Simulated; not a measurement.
# Charge state 0 of N_O in SiO2 (P3_121)

How does the lattice of SiO2 (P3_121) respond to N_O at charge 0, and which states lie at the filling edge? The model is a cell of 72 host atoms with 1 O taken out and 1 N put in.

Main program and level: unnamed code; plane-wave PAW DFT, r2SCAN; relaxation and single points of a defect supercell.

## Step 1: The structure

The cell holds 72 atoms: 24 Si, 47 O and 1 N. Cell: a = 9.842 Å, b = 9.842 Å, c = 10.833 Å, α = 90.0°, β = 90.0°, γ = 120.0°. It derives from SiO2 (space group P3_121). Nearest the centre at fractional (0.293, 0.428, 0.559): N14 at 0.00 Å, Si10 at 1.61 Å, Si30 at 1.62 Å, O16 at 2.62 Å, O34 at 2.62 Å, O9 at 2.62 Å, O35 at 2.64 Å, O4 at 2.65 Å.

Screening for the image-charge correction: ε∞ = (2.49, 2.49, 2.52), ε0 = (4.64, 4.64, 4.86), computed on the host (DFPT, PBEsol, on the r2SCAN cell), and a cell off the functional's own equilibrium shifts the ionic part.

The cell's shortest repeat is 9.8 Å.

Spin is on, and the cell's moment is fixed at 1 μB.

## Step 2: Geometry, r2SCAN

Each atom starts 0.05 Å or so off its site in a random direction. Forces are taken at one point at (¼, ¼, ¼). The electron count is odd, so at least one spin is unpaired; this run locks the moment at 1 μB.

Contents of q0_M1.relax/input.yaml:

```yaml
crystal:
  lattice:
    - [9.84220413, 0.0, 0.0]
    - [-4.92110207, 8.52359881, 0.0]
    - [0.0, 0.0, 10.83306953]
  atoms:
    - { symbol: Si, position: [0.26551436, 0.26551436, 0.0] }
    - { symbol: Si, position: [0.0, 0.23448564, 0.33333333] }
    - { symbol: Si, position: [0.23448564, 0.0, 0.16666667] }
    - { symbol: O, position: [0.13451903, 0.2066065, 0.39229212] }
    - { symbol: O, position: [0.2933935, 0.42791253, 0.05895878] }
    - { symbol: O, position: [0.07208747, 0.36548097, 0.22562545] }
    - { symbol: O, position: [0.2066065, 0.13451903, 0.10770788] }
    - { symbol: O, position: [0.36548097, 0.07208747, 0.27437455] }
    - { symbol: O, position: [0.42791253, 0.2933935, 0.44104122] }
    - { symbol: Si, position: [0.26551436, 0.26551436, 0.5] }
    - { symbol: Si, position: [0.0, 0.23448564, 0.83333333] }
    - { symbol: Si, position: [0.23448564, 0.0, 0.66666667] }
    - { symbol: O, position: [0.13451903, 0.2066065, 0.89229212] }
    - { symbol: "N", position: [0.2933935, 0.42791253, 0.55895878] }
    - { symbol: O, position: [0.07208747, 0.36548097, 0.72562545] }
    - { symbol: O, position: [0.2066065, 0.13451903, 0.60770788] }
    - { symbol: O, position: [0.36548097, 0.07208747, 0.77437455] }
    - { symbol: O, position: [0.42791253, 0.2933935, 0.94104122] }
    - { symbol: Si, position: [0.26551436, 0.76551436, 0.0] }
    - { symbol: Si, position: [0.0, 0.73448564, 0.33333333] }
    - { symbol: Si, position: [0.23448564, 0.5, 0.16666667] }
    - { symbol: O, position: [0.13451903, 0.7066065, 0.39229212] }
    - { symbol: O, position: [0.2933935, 0.92791253, 0.05895878] }
    - { symbol: O, position: [0.07208747, 0.86548097, 0.22562545] }
    - { symbol: O, position: [0.2066065, 0.63451903, 0.10770788] }
    - { symbol: O, position: [0.36548097, 0.57208747, 0.27437455] }
    - { symbol: O, position: [0.42791253, 0.7933935, 0.44104122] }
    - { symbol: Si, position: [0.26551436, 0.76551436, 0.5] }
    - { symbol: Si, position: [0.0, 0.73448564, 0.83333333] }
    - { symbol: Si, position: [0.23448564, 0.5, 0.66666667] }
    - { symbol: O, position: [0.13451903, 0.7066065, 0.89229212] }
    - { symbol: O, position: [0.2933935, 0.92791253, 0.55895878] }
    - { symbol: O, position: [0.07208747, 0.86548097, 0.72562545] }
    - { symbol: O, position: [0.2066065, 0.63451903, 0.60770788] }
    - { symbol: O, position: [0.36548097, 0.57208747, 0.77437455] }
    - { symbol: O, position: [0.42791253, 0.7933935, 0.94104122] }
    - { symbol: Si, position: [0.76551436, 0.26551436, 0.0] }
    - { symbol: Si, position: [0.5, 0.23448564, 0.33333333] }
    - { symbol: Si, position: [0.73448564, 0.0, 0.16666667] }
    - { symbol: O, position: [0.63451903, 0.2066065, 0.39229212] }
    - { symbol: O, position: [0.7933935, 0.42791253, 0.05895878] }
    - { symbol: O, position: [0.57208747, 0.36548097, 0.22562545] }
    - { symbol: O, position: [0.7066065, 0.13451903, 0.10770788] }
    - { symbol: O, position: [0.86548097, 0.07208747, 0.27437455] }
    - { symbol: O, position: [0.92791253, 0.2933935, 0.44104122] }
    - { symbol: Si, position: [0.76551436, 0.26551436, 0.5] }
    - { symbol: Si, position: [0.5, 0.23448564, 0.83333333] }
    - { symbol: Si, position: [0.73448564, 0.0, 0.66666667] }
    - { symbol: O, position: [0.63451903, 0.2066065, 0.89229212] }
    - { symbol: O, position: [0.7933935, 0.42791253, 0.55895878] }
    - { symbol: O, position: [0.57208747, 0.36548097, 0.72562545] }
    - { symbol: O, position: [0.7066065, 0.13451903, 0.60770788] }
    - { symbol: O, position: [0.86548097, 0.07208747, 0.77437455] }
    - { symbol: O, position: [0.92791253, 0.2933935, 0.94104122] }
    - { symbol: Si, position: [0.76551436, 0.76551436, 0.0] }
    - { symbol: Si, position: [0.5, 0.73448564, 0.33333333] }
    - { symbol: Si, position: [0.73448564, 0.5, 0.16666667] }
    - { symbol: O, position: [0.63451903, 0.7066065, 0.39229212] }
    - { symbol: O, position: [0.7933935, 0.92791253, 0.05895878] }
    - { symbol: O, position: [0.57208747, 0.86548097, 0.22562545] }
    - { symbol: O, position: [0.7066065, 0.63451903, 0.10770788] }
    - { symbol: O, position: [0.86548097, 0.57208747, 0.27437455] }
    - { symbol: O, position: [0.92791253, 0.7933935, 0.44104122] }
    - { symbol: Si, position: [0.76551436, 0.76551436, 0.5] }
    - { symbol: Si, position: [0.5, 0.73448564, 0.83333333] }
    - { symbol: Si, position: [0.73448564, 0.5, 0.66666667] }
    - { symbol: O, position: [0.63451903, 0.7066065, 0.89229212] }
    - { symbol: O, position: [0.7933935, 0.92791253, 0.55895878] }
    - { symbol: O, position: [0.57208747, 0.86548097, 0.72562545] }
    - { symbol: O, position: [0.7066065, 0.63451903, 0.60770788] }
    - { symbol: O, position: [0.86548097, 0.57208747, 0.77437455] }
    - { symbol: O, position: [0.92791253, 0.7933935, 0.94104122] }
  host:
    repeats: [2, 2, 2]
    atoms:
      - { symbol: Si, position: [0.53102872, 0.53102872, 0.0] }
      - { symbol: Si, position: [0.0, 0.46897128, 0.66666667] }
      # ... 7 more atoms of the perfect host
basis:
  ecutwfc: 500
  xc_grid: 2
hamiltonian:
  xc: r2scan
  pseudopotentials: { kind: paw, paw: { folder: soft_1 } }
kpoints:
  mp_grid: { grid: [1, 1, 1], shift: [0.25, 0.25, 0.25] }
magnetization:
  spin_polarized: true
  initial_magnetization: 1
  spin_locking: { lock_magnetization: hard }
scf:
  occupations: { method: fixed }
  max_iter: 60
output:
  forces: true
  charged_corrections:
    epsilon: [2.49, 2.49, 2.52]
    static_epsilon: [4.64, 4.64, 4.86]
    defect_position: [0.293394, 0.427913, 0.558959]
relax:
  f_tol: 0.02
  max_steps: 80
  random_displacement: { amplitude: 0.05, seed: 1945 }
checkpoint:
  write: "../q0_M1.relax.run"
  compress: false
  write_wavefunctions: true
  write_every: 100000
```

On the command line:

```
dft run input.yaml --threads 8 --pin off --max-ram 22609MiB --backend cpu --events-out ev --progress --plain --runs-dir out
```

Numbers of over 12 decimals in the logs are rounded to 6 here.

The log of the run:

```text
[... repeated set-up lines and file paths are left out, and long positions are rounded to six places ...]
Warning: This run holds its total moment fixed (magnetization.spin_locking.lock_magnetization: hard) and mixes its density by anderson or broyden (scf.mixing.algorithm, typed or taken by auto). [...]
Engine: dft, aarch64-unknown-linux-gnu
Pseudopotentials: kind: paw
Pseudopotential: Si, paw, valence charge 4, recommended cutoff 500 eV (meta_gga), soft_1/Si.paw
Pseudopotential: O, paw, valence charge 6, recommended cutoff 500 eV (meta_gga), soft_1/O.paw
Pseudopotential: N, paw, valence charge 5, recommended cutoff 500 eV (meta_gga), soft_1/N.paw
Functional definition: r2SCAN
  parameter k0 = 0.174
  parameter k1 = 0.065
  parameter a1 = 4.9479
  exchange = r2scan_x(k0 = k0, k1 = k1, a1 = a1)
  correlation = r2scan_c
Crystal: 72 atoms, lattice volume = 908.797 Å³
Basis set: ecut = 500 eV, 23025 PW (Γ), exchange–correlation on 144×144×160 points (8 copies of the dense FFT grid, shifted against one another)
Bands: 264, of which v1, the nominal top of the filled ones, is band 192 counted from 1 (191 counted from 0)
Symmetry: 1 space group operations
k-points: 1
Non-local potential: Si, projectors of the file, l = 0: 2, l = 1: 2, l = 2: 1
Non-local potential: O, projectors of the file, l = 0: 2, l = 1: 2, l = 2: 1
Non-local potential: N, projectors of the file, l = 0: 2, l = 1: 2, l = 2: 1
PAW form: soft (Blöchl's): semilocal exchange-correlation on the pseudo side does not see the compensation charge
PAW frozen core: Si, regenerated for the run's functional (the file was generated under x = pbe(κ = 0.804, μ = 0.219515), c = pbe(β = 0.066725))
PAW frozen core: O, regenerated for the run's functional (the file was generated under x = pbe(κ = 0.804, μ = 0.219515), c = pbe(β = 0.066725))
PAW frozen core: N, regenerated for the run's functional (the file was generated under x = pbe(κ = 0.804, μ = 0.219515), c = pbe(β = 0.066725))
PAW one-centre angular grid: Si, 302 points (default); XC on 160 Gauss nodes
PAW one-centre angular grid: O, 302 points (default); XC on 160 Gauss nodes
PAW one-centre angular grid: N, 302 points (default); XC on 160 Gauss nodes
Initial density: superposition of atomic densities (chi_scale 0.1, normalization cell, long waves kept (reshape's long-wave potential 0.23 eV rms))
Starting moments: Σ|m| = 1 μB on 72 of 72 sites
Initial wavefunctions: pseudopotential atomic-orbital guess
Functional: x = r2scan, c = r2scan; τ floored in thin density (d = 2e-4 eV/Å³)
SCF iter   1: F=—  HF=-42563.478872 eV  |F-HF|=—  |Δ(HF+E_count)|=         —  Δρ=6.63e-2 (↑6.63e-2 ↓6.60e-2)  dr2=1.54e2  dr2_τ=4.27e0  dr2_m=2.11e-1  M=1.000 μB ∫|m|=1.031 μB  β_m=1.20  ethr=3.10e-3  ⟨swp⟩=6.0  Hψ=2010  notcnv=0  defer=138
preconditioner: auto → Resta (q_TF=auto, 2.362 Å⁻¹)  ε∞=2.6  [insulator: Δε(μ)=0.109 eV  Ē_g=19.121 eV  n_scr=212 (ndim 8)  ℏωp=24.1 eV  f_vac=0.004  ε∞_Penn≈2.6]
spin=Collinear: Resta preconditioning applied to the charge; magnetization (m = ρ↑ − ρ↓) channel mixes plain (no charge-response kernel on spin).
SCF iter   2: F=—  HF=-42533.072714 eV  |F-HF|=—  |Δ(HF+E_count)|=    3.04e1  Δρ=3.50e-2 (↑3.26e-2 ↓3.50e-2)  dr2=3.71e1  dr2_τ=5.17e-1  dr2_m=5.52e-1  M=1.000 μB ∫|m|=1.230 μB  β_m=1.20  ethr=3.10e-3  ⟨swp⟩=3.5  Hψ=943  notcnv=0  defer=139  κ⁻¹=1.0e0(r=1)
SCF iter   3: F=—  HF=-42530.652131 eV  |F-HF|=—  |Δ(HF+E_count)|=    2.42e0  Δρ=1.79e-2 (↑1.79e-2 ↓1.77e-2)  dr2=6.24e0  dr2_τ=1.31e-1  dr2_m=1.80e-1  M=1.000 μB ∫|m|=1.360 μB  β_m=1.20  ethr=3.10e-3  ⟨swp⟩=3.5  Hψ=909  notcnv=0  defer=139  κ⁻¹=1.1e-1(r=2)
SCF iter   4: F=—  HF=-42531.488794 eV  |F-HF|=—  |Δ(HF+E_count)|=   8.37e-1  Δρ=1.18e-2 (↑1.17e-2 ↓1.18e-2)  dr2=2.20e0  dr2_τ=5.28e-2  dr2_m=1.30e-2  M=1.000 μB ∫|m|=1.149 μB  β_m=1.20  ethr=1.63e-3  ⟨swp⟩=2.5  Hψ=777  notcnv=0  defer=139  κ⁻¹=1.6e-2(r=3)
SCF iter   5: F=—  HF=-42531.867540 eV  |F-HF|=—  |Δ(HF+E_count)|=   3.79e-1  Δρ=4.80e-3 (↑4.80e-3 ↓4.71e-3)  dr2=3.75e-1  dr2_τ=9.62e-3  dr2_m=2.76e-3  M=1.000 μB ∫|m|=1.142 μB  β_m=1.20  ethr=5.73e-4  ⟨swp⟩=3.0  Hψ=542  notcnv=0  defer=141  κ⁻¹=4.0e-3(r=4)
SCF iter   6: F=—  HF=-42531.966646 eV  |F-HF|=—  |Δ(HF+E_count)|=   9.91e-2  Δρ=1.27e-3 (↑1.27e-3 ↓1.27e-3)  dr2=3.45e-2  dr2_τ=9.80e-4  dr2_m=1.04e-3  M=1.000 μB ∫|m|=1.122 μB  β_m=1.20  ethr=9.78e-5  ⟨swp⟩=2.5  Hψ=687  notcnv=0  defer=141  κ⁻¹=6.6e-4(r=5)
SCF iter   7: F=—  HF=-42531.982132 eV  |F-HF|=—  |Δ(HF+E_count)|=   1.55e-2  Δρ=8.80e-4 (↑7.43e-4 ↓8.80e-4)  dr2=1.24e-2  dr2_τ=2.45e-4  dr2_m=1.46e-4  M=1.000 μB ∫|m|=1.117 μB  β_m=1.20  ethr=9.02e-6  ⟨swp⟩=2.5  Hψ=762  notcnv=0  defer=141  κ⁻¹=5.4e-5(r=6)
SCF iter   8: F=—  HF=-42531.987851 eV  |F-HF|=—  |Δ(HF+E_count)|=   5.72e-3  Δρ=5.35e-4 (↑4.43e-4 ↓5.35e-4)  dr2=4.31e-3  dr2_τ=6.42e-5  dr2_m=5.73e-5  M=1.000 μB ∫|m|=1.114 μB  β_m=1.20  ethr=3.23e-6  ⟨swp⟩=2.5  Hψ=686  notcnv=0  defer=141  κ⁻¹=2.0e-5(r=7)
SCF iter   9: F=—  HF=-42531.991312 eV  |F-HF|=—  |Δ(HF+E_count)|=   3.46e-3  Δρ=2.34e-4 (↑1.71e-4 ↓2.34e-4)  dr2=8.32e-4  dr2_τ=4.94e-6  dr2_m=1.36e-5  M=1.000 μB ∫|m|=1.113 μB  β_m=1.20  ethr=1.13e-6  ⟨swp⟩=2.5  Hψ=754  notcnv=0  defer=141  κ⁻¹=1.6e-6(r=8)
[...]
relax step   2: F+E_penalty+E_count = -42534.41432357 eV  Δ(F+E_penalty+E_count) = -2.423e0 eV  max|allowed force component| = 2.659e0 eV/Å  Δτ_max = 0.0574 Å  (8 SCF iters, dr2 threshold 1.00e-4 eV, accepted)
relax step   3: F+E_penalty+E_count = -42535.84813380 eV  Δ(F+E_penalty+E_count) = -1.434e0 eV  max|allowed force component| = 1.047e0 eV/Å  Δτ_max = 0.2000 Å  (8 SCF iters, dr2 threshold 1.00e-4 eV, accepted)
relax step   4: F+E_penalty+E_count = -42535.84941693 eV  Δ(F+E_penalty+E_count) = -1.283e-3 eV  max|allowed force component| = 5.302e-1 eV/Å  Δτ_max = 0.1857 Å  (9 SCF iters, dr2 threshold 1.00e-4 eV, accepted)
relax step   5: F+E_penalty+E_count = -42535.94031208 eV  Δ(F+E_penalty+E_count) = -9.090e-2 eV  max|allowed force component| = 5.984e-2 eV/Å  Δτ_max = 0.0807 Å  (7 SCF iters, dr2 threshold 4.36e-5 eV, accepted)
[...]
relax step   6: F+E_penalty+E_count = -42535.94183753 eV  Δ(F+E_penalty+E_count) = -1.525e-3 eV  max|allowed force component| = 1.952e-2 eV/Å  Δτ_max = 0.0172 Å  (9 SCF iters, accepted)
NSCF: frozen V_eff on 1 k-points
the band table was solved once a step of the walk had ended and its energy, with any forces and stress, was formed, with the checks that follow a solve (2863 applications of the Hamiltonian). They found nothing against the state; [...]
iter 1 solved again at ethr=1.00e-11 eV; its pass at ethr=3.10e-3 eV (dr2=3.84e-8 eV) is discarded
SCF iter   1: F=—  HF=-42535.941838 eV  |F-HF|=—  |Δ(HF+E_count)|=         —  Δρ=1.16e-6 (↑1.16e-6 ↓1.16e-6)  dr2=3.83e-8  dr2_τ=6.24e-10  dr2_m=1.22e-9  M=1.000 μB ∫|m|=1.110 μB  β_m=1.20  ethr=1.00e-11  ⟨swp⟩=1.0  Hψ=1468  notcnv=0
SCF iter   2: F=-42535.941838 eV  HF=-42535.941838 eV  |F-HF|=1.81e-8  |Δ(HF+E_count)|=   1.55e-8  Δρ=9.23e-7 (↑7.83e-7 ↓9.23e-7)  dr2=2.33e-8  dr2_τ=2.22e-10  dr2_m=4.82e-10  M=1.000 μB ∫|m|=1.110 μB  ethr=1.00e-11  ⟨swp⟩=3.5  Hψ=1209  notcnv=0
SCF 7 converged in 2 iterations: F = -42535.941838 eV  dr2 = 2.33e-8
NSCF: frozen V_eff on 1 k-points
the band table was solved once a step of the walk had ended and its energy, with any forces and stress, was formed, with the checks that follow a solve (1866 applications of the Hamiltonian). They found nothing against the state; [...]
SCF converged after 2 iterations
Stability not checked: this state was not tested for a lower state beside it, because the mixer in use, unlike msr1, does not test its closes by its own steps (another_mixer; see scf.mixing.algorithm and scf.lower_state_search)
Magnetization: 1.0000 μB (192.0000 up, 191.0000 down)
Absolute magnetization: 1.1115 μB (∫|ρ↑−ρ↓|, with the PAW one-centre terms)
Spin contamination: 0.0050 ħ² per cell (⟨S²⟩ above its minimum at these occupations)
Per-site moments (μB) at R_I (Å): [(1.389694181989692e-6, 0.665100), (-5.2873622878325544e-5, 0.664836), (5.302592169567458e-6, 0.665263), [... 69 left out ...]
Free energy (F): -42535.941838 eV
Harris-Foulkes:  -42535.941838 eV  (|F-HF|=1.81e-8)
Internal energy: -42535.941838 eV  (E = F + TS)
E sigma→0 (E₀):  -42535.941838 eV
Fermi energy:    2.914427 (↑ 2.538024, ↓ 2.914427) eV
--- Per-component energies (eV) ---
  E_band       = -1923.494737
  E_kinetic    = 9357.478137
  E_local      = -23241.867390  (includes V_loc(G=0)·N_el)
  E_nonlocal   = 2974.971468
  E_hartree    = 8523.720713
  E_xc         = -4708.864746
  E_vxc        = -6202.713237  (∫ρ·V_xc dr)
  E_paw        = -20369.056094  (= ΣΔE_a)
  E_vpaw       = -2245.988904  (= ΣTr[D̂ρ^β])
  E_aug_tail   = 0.013471  (compensation charges beyond the density's cutoff)
  E_vtau       = 387.169686  (kinetic-family band-sum trace: ∫τ·v_τ [+ j·A + Jᵃ·Aᵃ] dr)
  E_ewald      = -15068.972206
  E_core_change = -3.365192  (= ΣΔE_core)
  E_smearing   = -0.000000  (= −TS)
  E_closure    = 0.000000  (closes the sum)
  Σ components = -42535.941838   (vs F -42535.941838, Δ=0.00e0)
--- Forces (eV/Å), atoms counted from 1 ---
  atom   1  Si     0.00441848    -0.00159717    -0.00474175
  atom   2  Si     0.01020087     0.00173790    -0.00555038
  [... 1 atom left out ...]
  atom   4  O      0.00009570    -0.00261654     0.00203719
  [... 4 atoms left out ...]
  atom   9  O      0.00076490    -0.00589003    -0.00958827
  atom  10  Si    -0.00375683    -0.01548702     0.00990130
  [... 3 atoms left out ...]
  atom  14  N      0.00023688     0.00931808     0.01363675
  atom  15  O      0.00129808     0.00238601    -0.00983927
  atom  16  O     -0.00480967    -0.00060978    -0.01046496
  [... 9 atoms left out ...]
  atom  26  O      0.00512505     0.00586135    -0.00149686
  [... 3 atoms left out ...]
  atom  30  Si    -0.01925228     0.00503632     0.01947188
  [... 3 atoms left out ...]
  atom  34  O      0.00369512     0.00317707    -0.00238549
  atom  35  O      0.00356523    -0.00868021    -0.01019289
  [... 37 atoms left out ...]
  max |Σ_I F_I| component: 2.57e-3 eV/Å
--- Band table (eV) ---
  k-point 0 ↑: bands = ["-18.1672", "-18.0263", "-17.9957", "-17.9521", [... 256 left out ...] "14.8875", "14.9772", "15.0375", "15.0745"]
  k-point 0 ↓: bands = ["-18.1641", "-18.0243", "-17.9931", "-17.9466", [... 256 left out ...] "14.8979", "14.9916", "15.0482", "15.0931"]
--- Relaxed structure (6 steps of the walk, 6 accepted, 0 SCFs on fresh bases) ---
  F+E_penalty+E_count = -42535.94183753 eV   max|allowed force component| = 1.952e-2 eV/Å
  atoms:
    - { symbol: Si, position: [0.265661, 0.266492, -0.000168] }
    - { symbol: Si, position: [0.001136, 0.235295, 0.332849] }
    [... 1 atom left out ...]
    - { symbol: O, position: [0.137858, 0.209540, 0.390847] }
    [... 4 atoms left out ...]
    - { symbol: O, position: [0.428545, 0.281851, 0.442408] }
    - { symbol: Si, position: [0.268730, 0.263912, 0.498693] }
    [... 3 atoms left out ...]
    - { symbol: N, position: [0.305882, 0.441733, 0.552963] }
    - { symbol: O, position: [0.069310, 0.368326, 0.727632] }
    - { symbol: O, position: [0.206217, 0.134695, 0.608465] }
    [... 9 atoms left out ...]
    - { symbol: O, position: [0.364350, 0.572471, 0.274225] }
    [... 3 atoms left out ...]
    - { symbol: Si, position: [0.231584, 0.503717, 0.668155] }
    [... 3 atoms left out ...]
    - { symbol: O, position: [0.199420, 0.635833, 0.609046] }
    - { symbol: O, position: [0.362513, 0.573356, 0.776333] }
    [... 37 atoms left out ...]
```

Elapsed: 3.4 min, on 8 threads of Arm Neoverse V2, shared host; peak memory 3.7 GiB.

The steps of the relaxation:

| step | energy less that of the first step (eV) | largest force component (eV/Å) |
| --- | --- | --- |
| 1 | 0.0000 | 4.6240 |
| 2 | -2.4228 | 2.6589 |
| 3 | -3.8566 | 1.0468 |
| 4 | -3.8579 | 0.5302 |
| 5 | -3.9488 | 0.0598 |
| 6 | -3.9503 | 0.0195 |

The atoms that moved most (Å, from the sites as typed, ahead of the random displacement, the mean shift of all atoms taken out):

| atom | dx | dy | dz | length |
| --- | --- | --- | --- | --- |
| N14 | 0.057 | 0.121 | -0.063 | 0.148 |
| O9 | 0.065 | -0.095 | 0.017 | 0.116 |
| O34 | -0.076 | 0.015 | 0.016 | 0.079 |
| O40 | 0.059 | -0.025 | -0.039 | 0.074 |
| Si38 | 0.045 | -0.041 | -0.016 | 0.063 |
| Si30 | -0.045 | 0.035 | 0.018 | 0.060 |
| O8 | 0.038 | -0.028 | -0.037 | 0.060 |
| O15 | -0.040 | 0.028 | 0.024 | 0.054 |

The largest force component ends at 0.0195 eV/Å, within the tolerance of 0.02 eV/Å. The energy fell by 3.95 eV, counted from the randomly displaced start.

Neighbours of N14 at the end:

| atom | distance (Å) |
| --- | --- |
| Si10 | 1.704 |
| Si30 | 1.706 |
| O34 | 2.668 |
| O35 | 2.669 |
| O4 | 2.695 |
| O9 | 2.696 |
| O16 | 2.737 |
| O15 | 2.800 |

[end of part 1 of 2]

[Logs are printed without paths, hosts, clocks, repeated set-up lines and the standing remarks that a program may print on its own settings, such as how far it seeks lower states.]

[Hosts, paths, dates, database ids (printed as entryN), source tags and the programs' standing remarks are cut or masked in the printed files.]

[A defect's name tells the site on which it was built; relaxed atoms can leave that site.]

[For some hosts the program warned that the k-mesh of the response run may be too coarse for force constants and the static dielectric constant; such warnings are not shown here.]
